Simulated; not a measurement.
# GaN (F-43m): G0W0 under other settings

Aim: change settings of a G0W0 run on GaN (F-43m) and see what moves.

Main program and level: unnamed code; G0W0 on PBE, plane waves, PAW; PAW set soft_1.

Report form: the programs' logs are mostly left out.

## Step 1: The structure

It takes space group F-43m (No. 216, cubic). The conventional cell has a = 4.507 Å, b = 4.507 Å, c = 4.507 Å, α = 90.00°, β = 90.00°, γ = 90.00°. Nearest to Ga lie 4 N at 1.95 Å. Nearest to N lie 4 Ga at 1.95 Å. Farther neighbours and most contacts between anions are not listed.

Coordinates:

```
Ga N
1.0
     0.00000    2.25350    2.25350
     2.25350    0.00000    2.25350
     2.25350    2.25350    0.00000
Ga N
1 1
Direct
  0.00000 0.00000 0.00000
  0.75000 0.75000 0.75000
```

The cell and positions are those that the Materials Project relaxed with its own functionals (PBE, PBE+U or r2SCAN), kept fixed. This is not the form that GaN usually takes at ambient conditions.

## Step 2: The base run: 4×4×4 mesh, 68 empty bands, screening to 120 eV, PAW set soft_1 files

G0W0 replaces the xc potential by the self-energy, built once from these orbitals. Only a window of levels is corrected, while the sums run over the empty bands that the input names. This step takes PAW set soft_1 files.

input.yaml

```yaml
crystal:
  lattice:
    - [0.0, 2.2535006075, 2.2535006075]
    - [2.2535006075, 0.0, 2.2535006075]
    - [2.2535006075, 2.2535006075, 0.0]
  atoms:
    - { symbol: Ga, position: [0.0, 0.0, 0.0] }
    - { symbol: "N", position: [0.75, 0.75, 0.75] }
kpoints:
  mp_grid: { grid: [4, 4, 4] }
hamiltonian:
  xc: pbe
  pseudopotentials: { kind: paw, paw: { folder: soft_1 } }
scf:
  occupations: { method: fixed }
gw:
  n_empty_bands: 68
  ecut_chi: 120
  qp_bands: [v2, c2]
  qp_kpoints: band_edges
  screening: { model: contour_deformation }
```

Command:

```bash
dft run input.yaml --threads 3 --pin off --max-ram 92160MiB --backend cuda --events-out ev --progress --plain --runs-dir out --devices 1 --max-vram 13GiB
```

The job ended after 8.9 s (1 × NVIDIA H100 80GB HBM3 (shared by 6 runs) with 3 threads of AMD EPYC 7R13 (Zen 3), shared host; peak memory 0.98 GiB).

This step gave:

```yaml
bands_summed: 77
rpa_eps_infinity_on_this_mesh_eigenvalues: 9.830, 9.830, 9.830
plane_waves_in_the_screening_matrix: 65
q_points_in_the_mesh: 64
g0w0_gap_on_the_mesh: 2.673 eV
k_of_the_valence_top: 0, 0, 0
k_of_the_conduction_bottom: 0, 0, 0
starting_gap_on_the_mesh: 1.699 eV
z_at_the_valence_top: 0.7490
z_at_the_conduction_bottom: 0.7788
least_direct_g0w0_gap_on_the_computed_points: 2.673 eV
```

The gap on the mesh goes from 1.70 eV to 2.67 eV, a correction of +0.97 eV. Between the two edge states, bare exchange in place of the xc potential would open the gap by 8.40 eV, and correlation takes back 7.42 eV.

## Step 3: Variant: wider window of levels

Edit input.yaml of step 2 so:

```diff
@@ -16,6 +16,6 @@
 gw:
-  n_empty_bands: 68
-  ecut_chi: 120
-  qp_bands: [v2, c2]
-  qp_kpoints: band_edges
+  n_empty_bands: 51
+  ecut_chi: 100
+  qp_bands: [v6, c6]
+  qp_kpoints: [[0, 0, 0]]
   screening: { model: contour_deformation }
```

It took 12 s on 1 × NVIDIA H100 80GB HBM3 (shared by 6 runs) with 3 threads; peak memory 0.97 GiB.

Absolute levels on the run's own zero. QP, by row:

```csv
k index,band,KS (eV),Sigma_x (eV),Sigma_c (eV),Vxc (eV),Z,QP linearised (eV),QP (eV),source,doubts
0,4,-3.846,-55.55,10.03,-42.22,0.7208,-7.138,-7.139,root,
0,5,-3.532,-56.9,9.976,-43.51,0.7274,-6.955,-6.947,root,
0,6,-3.532,-56.9,9.976,-43.51,0.7274,-6.955,-6.947,root,
0,7,9.686,-24.08,3.481,-20.26,0.7502,9.341,9.345,root,
0,8,9.686,-24.08,3.481,-20.26,0.7502,9.341,9.345,root,
0,9,9.686,-24.08,3.481,-20.26,0.7502,9.341,9.345,root,
0,10,11.38,-11.14,-3.966,-15.71,0.7796,12.01,11.99,root,
0,11,19.96,-7.824,-5.37,-13.9,0.7763,20.69,20.67,root,
0,12,19.96,-7.824,-5.37,-13.9,0.7763,20.69,20.67,root,
0,13,19.96,-7.824,-5.37,-13.9,0.7763,20.69,20.67,root,
0,14,27.25,-5.334,-6.543,-12.3,0.7566,27.68,27.67,root,
0,15,28.42,-4.117,-6.47,-10.72,0.7423,28.55,28.55,root,
```

Against the base:

```csv
setting,base,variant
empty bands,68,51
screening cutoff (eV),120,100
levels asked,v2 to c2,v6 to c6
points asked,band edges,"[[0, 0, 0]]"
```

## Step 4: Variant: accuracy level

Edit input.yaml of step 3 so:

```diff
@@ -18,4 +18,5 @@
   ecut_chi: 100
-  qp_bands: [v6, c6]
-  qp_kpoints: [[0, 0, 0]]
+  qp_bands: [v2, c2]
+  qp_kpoints: band_edges
   screening: { model: contour_deformation }
+accuracy: low
```

Elapsed: 8.4 s, on 1 × NVIDIA H100 80GB HBM3 (shared by 6 runs) with 3 threads; peak memory 0.97 GiB; 4.5 s of CPU time.

The G0W0 gap on the mesh is 2.649 eV.

Against the base:

```csv
setting,base,variant
empty bands,68,51
screening cutoff (eV),120,100
accuracy,-,low
```

```csv
quantity,variant,base
starting gap on the mesh,1.699,1.699
G0W0 gap on the mesh,2.649,2.673
least direct G0W0 gap on the computed points,2.649,2.673
Z at the valence top,0.750,0.749
Z at the conduction bottom,0.779,0.779
```

## Step 5: Outcome

| Quantity | Value |
| --- | --- |
| base | 2.67 eV, 8.9 s |
| wider window of levels | direct gap at the listed points 2.65 eV, 12 s |
| accuracy level | 2.65 eV, 8.4 s |

**Reading.** Wider window of levels: only the listed points were computed; the least direct gap there is 2.65 eV, with empty bands, screening cutoff, levels asked and points asked changed against the base. Accuracy level: the gap moves by −0.02 eV. The variant differs from the base in empty bands, screening cutoff and accuracy together, so the change can't be laid to one of them. All runs here use a coarse mesh and modest cutoffs; they test settings and are not final values. The 4×4×4 mesh is coarse for this cell (its supercell is 13 Å along the shortest edge). The RPA ε∞ on it, from the PBE start, is 9.83; such meshes misread the long-range screening, most where the gap is narrow. The many-body steps are scalar-relativistic: spin-orbit coupling is not in them.

[Paths, hosts, dates, memory and timing lines, banners, echoed tables and standing remarks are left out of the program output.]

[Logs are printed without paths, hosts, clocks, repeated set-up lines and the standing remarks that a program may print on its own settings, such as how far it seeks lower states.]

[Runs of the session that timed out or met a known fault of the program may be left out.]

[Cells called generated may have been cut or substituted from an entry of the Crystallography Open Database or the Materials Project.]

[Hosts, paths, dates, database ids (printed as entryN), source tags and the programs' standing remarks are cut or masked in the printed files.]
